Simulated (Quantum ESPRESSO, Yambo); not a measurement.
# SnS2 (Berndtite-2T): bands and cutoff in G0W0 with Yambo, part 2 of 2

What does each rung of G0W0 on SnS2 (Berndtite-2T) buy?

Quantum ESPRESSO 7.5 and Yambo 5.3.0; PBE and many-body steps on it, plane waves. Known limits of the many-body steps: not at the basis limit; no spin-orbit coupling.

So far. Step 2 (Empty states on the mesh, 6×6×4 mesh, 217 bands): On this mesh the gap is 1.461 eV. Step 4 (42 bands, 68 eV): The gap on the mesh goes from 1.46 eV to 2.50 eV, a correction of +1.04 eV.

The database entry behind the starting cell differs from later determinations by our own check (c about 0.5 % short), so it need not match the best structure at ambient conditions.

**5. 98 bands, 122.5 eV**

Level of this step: G0W0 on PBE, plane waves, norm-conserving pseudopotentials (Yambo).

gw2.in reads:

```
HF_and_locXC
gw0
dyson
ppa
em1d
rim_cut
RandQpts= 1000000
RandGvec= 1 RL
EXXRLvcs= 84 Ry
VXCRLvcs= 336 Ry
Chimod= "HARTREE"
% BndsRnXp
 1 | 98 |
%
NGsBlkXp= 9 Ry
% LongDrXp
 1 | 1 | 1 |
%
% GbndRnge
 1 | 98 |
%
DysSolver= "n"
ExtendOut
PPAPntXp= 27.21138 eV
% QPkrange
 1 | 1 | 16 | 19 |
 11 | 11 | 16 | 19 |
%
```

Command:

```bash
OMP_NUM_THREADS=1 mpirun -n 8 yambo -F gw2.in -J gw2 -C gw2 > gw2.log
```

Output:

```text
 Yambo, version 5.3.0

 [02] CORE Variables Setup
 =========================

  [... cell, symmetries and grids as in the set-up ...]

  [02.05] Energies & Occupations
  ==============================

  [X] === General ===
  [X] Electronic Temperature                        :  0.000000  0.000000 [eV K]
  [X] Bosonic    Temperature                        :  0.000000  0.000000 [eV K]
  [X] Finite Temperature mode                       : no
  [X] El. density                                   :  0.50524E+24 [cm-3]
  [X] Fermi Level                                   :  7.581525 [eV]

  [X] === Gaps and Widths ===
  [X] Conduction Band Min                           :  1.460547 [eV]
  [X] Valence Band Max                              :  0.000000 [eV]
  [X] Filled Bands                                  :  17
  [X] Empty Bands                                   :   18  217
  [X] Direct Gap                                    :  1.945998 [eV]
  [X] Direct Gap localized at k                     :  11
  [X] Indirect Gap                                  :  1.460547 [eV]
  [X] Indirect Gap between kpts                     :   1  11
  [X] Last valence band width                       :  1.432691 [eV]
  [X] 1st conduction band width                     :  1.663301 [eV]

 [03] Transferred momenta grid and indexing
 ==========================================

 IBZ Q-points                                      :  24
 BZ  Q-points                                      :  144

 K/Q-points units:
 rlu = crystal or reduced units; cc = cartesian coordinates; iku = interal k-units

 Q [ 1]         [rlu]:  0.000000  0.000000  0.000000
 Q [ 2]         [rlu]:  0.000000  0.000000  0.250000
 Q [ 3]         [rlu]:  0.000000  0.000000 -0.500000
[...]
NLCC RL compoments                               :   47183
  PP Number of Atomic Species                      :  2
  NLCC RL compoments                               :   47183

 [xc] E_xc :  -22.39318 [Ha]
      E_xc :  -44.78637 [Ry]

  Local XC kind (lXC) : Perdew, Burke & Ernzerhof(X)+Perdew, Burke & Ernzerhof(C)
  Non-Local XC kind (nlXC) : Hartree-Fock

  Corrections @ K [1] :  [eV]
 <16|nlXC|16> = -16.15252  0.96460E-17 <16|lXC|16> = -13.65703  0.000000
 <17|nlXC|17> = -16.29551  0.54443E-17 <17|lXC|17> = -13.51834 -0.47204E-16
 <18|nlXC|18> = -9.435944  0.56519E-18 <18|lXC|18> = -13.12503  0.000000
[...]
Corrections @ K [11] :  [eV]
[...]
<18|nlXC|18> = -9.125205  0.10762E-17 <18|lXC|18> = -12.61169 -0.23602E-16
 <19|nlXC|19> = -6.365579  0.17014E-17 <19|lXC|19> = -10.77225  0.000000

 [08] Dyson equation: Newton solver
 ==================================

  [08.01] G0W0 (W PPA)
  ====================

  [  GW  ] Bands range     :    1   98
  [GW/PPA] G damping       :  0.100000 [eV]

  QP @ state[ 1 ] K range:  1  1
  QP @ state[ 1 ] b range:  16  19
  QP @ state[ 2 ] K range:  11  11
  QP @ state[ 2 ] b range:  16  19

   Sc/G bands                                       :    1   98
   Sc/G damping                                     :  0.100000 ev
   Sc bands terminator                              : no
   Sx RL components                                 :   5895

   QP @ state[ 1 ] K range                          :  1  1
   QP @ state[ 1 ] b range                          :  16  19
   QP @ state[ 2 ] K range                          :  11  11
   QP @ state[ 2 ] b range                          :  16  19
   GF energies kind                                 : Perdew, Burke & Ernzerhof(X)+Perdew, Burke & Ernzerhof(C)
   GF WF`s kind                                     : Perdew, Burke & Ernzerhof(X)+Perdew, Burke & Ernzerhof(C)
   Xs energies kind                                 : Perdew, Burke & Ernzerhof(X)+Perdew, Burke & Ernzerhof(C)
   Xs WF`s kind                                     : Perdew, Burke & Ernzerhof(X)+Perdew, Burke & Ernzerhof(C)

 [11] Game Over & Game summary
```

Hardware: 8 MPI ranks of AMD EPYC 7R43, shared host.

This step gave:

```
G0W0 gap on the points computed              : 2.442 eV
starting gap on the mesh                     : 1.461 eV
k of the valence top                         : 0, 0, 0
k of the conduction bottom                   : 0, -0.5, 0.25
least direct G0W0 gap on the computed points : 2.895 eV
Z at the valence top                         : 0.7724
Z at the conduction bottom                   : 0.8005
```

Against G0W0 in Yambo (6×6×4 mesh, 42 bands, screening to 68 eV, Godby-Needs plasmon pole), the gap moves by −0.054 eV.

**6. 217 bands, 190.5 eV**

gw3.in, as its differences from gw2.in of step 5:

```diff
@@ -12,5 +12,5 @@
 % BndsRnXp
- 1 | 98 |
+ 1 | 217 |
 %
-NGsBlkXp= 9 Ry
+NGsBlkXp= 14 Ry
 % LongDrXp
@@ -19,3 +19,3 @@
 % GbndRnge
- 1 | 98 |
+ 1 | 217 |
 %
```

Command:

```bash
OMP_NUM_THREADS=1 mpirun -n 8 yambo -F gw3.in -J gw3 -C gw3 > gw3.log
```

Output:

```text
 Yambo, version 5.3.0

 [02] CORE Variables Setup
 =========================

  [... cell, symmetries and grids as in the set-up ...]

  [02.05] Energies & Occupations
  ==============================

  [X] === General ===
  [X] Electronic Temperature                        :  0.000000  0.000000 [eV K]
  [X] Bosonic    Temperature                        :  0.000000  0.000000 [eV K]
  [X] Finite Temperature mode                       : no
  [X] El. density                                   :  0.50524E+24 [cm-3]
[...]
QP @ state[ 1 ] b range                          :  16  19
   QP @ state[ 2 ] K range                          :  11  11
   QP @ state[ 2 ] b range                          :  16  19
   GF energies kind                                 : Perdew, Burke & Ernzerhof(X)+Perdew, Burke & Ernzerhof(C)
   GF WF`s kind                                     : Perdew, Burke & Ernzerhof(X)+Perdew, Burke & Ernzerhof(C)
   Xs energies kind                                 : Perdew, Burke & Ernzerhof(X)+Perdew, Burke & Ernzerhof(C)
   Xs WF`s kind                                     : Perdew, Burke & Ernzerhof(X)+Perdew, Burke & Ernzerhof(C)

 [11] Game Over & Game summary
```

This step gave:

- G0W0 gap on the points computed: 2.477 eV
- starting gap on the mesh: 1.461 eV
- k of the valence top: 0, 0, 0
- k of the conduction bottom: 0, -0.5, 0.25
- least direct G0W0 gap on the computed points: 2.907 eV

Against G0W0 in Yambo (6×6×4 mesh, 98 bands, screening to 122.5 eV, Godby-Needs plasmon pole), the gap moves by +0.035 eV.

**7. Side by side**

```
                run   mesh  bands  screening cutoff (eV)  DFT gap (eV)  gap on the mesh (eV)  direct (eV)
    42 bands, 68 eV  6×6×4     42                     68         1.461                 2.496        2.992
 98 bands, 122.5 eV  6×6×4     98                  122.5         1.461                 2.442        2.895
217 bands, 190.5 eV  6×6×4    217                  190.5         1.461                 2.477        2.907
```

**8. Summary of results**

```json
{"42 bands, 68 eV": "2.496 eV", "98 bands, 122.5 eV": "2.442 eV", "217 bands, 190.5 eV": "2.477 eV", "known limits": "not at the basis limit; no spin-orbit coupling"}
```

**Reading.** From the first rung to the last the gap moves by −0.02 eV. The gap turns back along the series, so no limit is drawn from it. In the G0W0 runs levels were corrected at 2 k points alone, so a gap called «on the mesh» is the least over those, and an edge elsewhere would be missed. The many-body steps are scalar-relativistic: spin-orbit coupling is not in them.

[Paths, hosts, dates, memory and timing lines, banners, echoed tables and standing remarks are left out of the program output.]

[Logs are printed without paths, hosts, clocks, repeated set-up lines and the standing remarks that a program may print on its own settings, such as how far it seeks lower states.]

[Runs of the session that timed out or met a known fault of the program may be left out.]

[Hosts, paths, dates, database ids (printed as entryN), source tags and the programs' standing remarks are cut or masked in the printed files.]
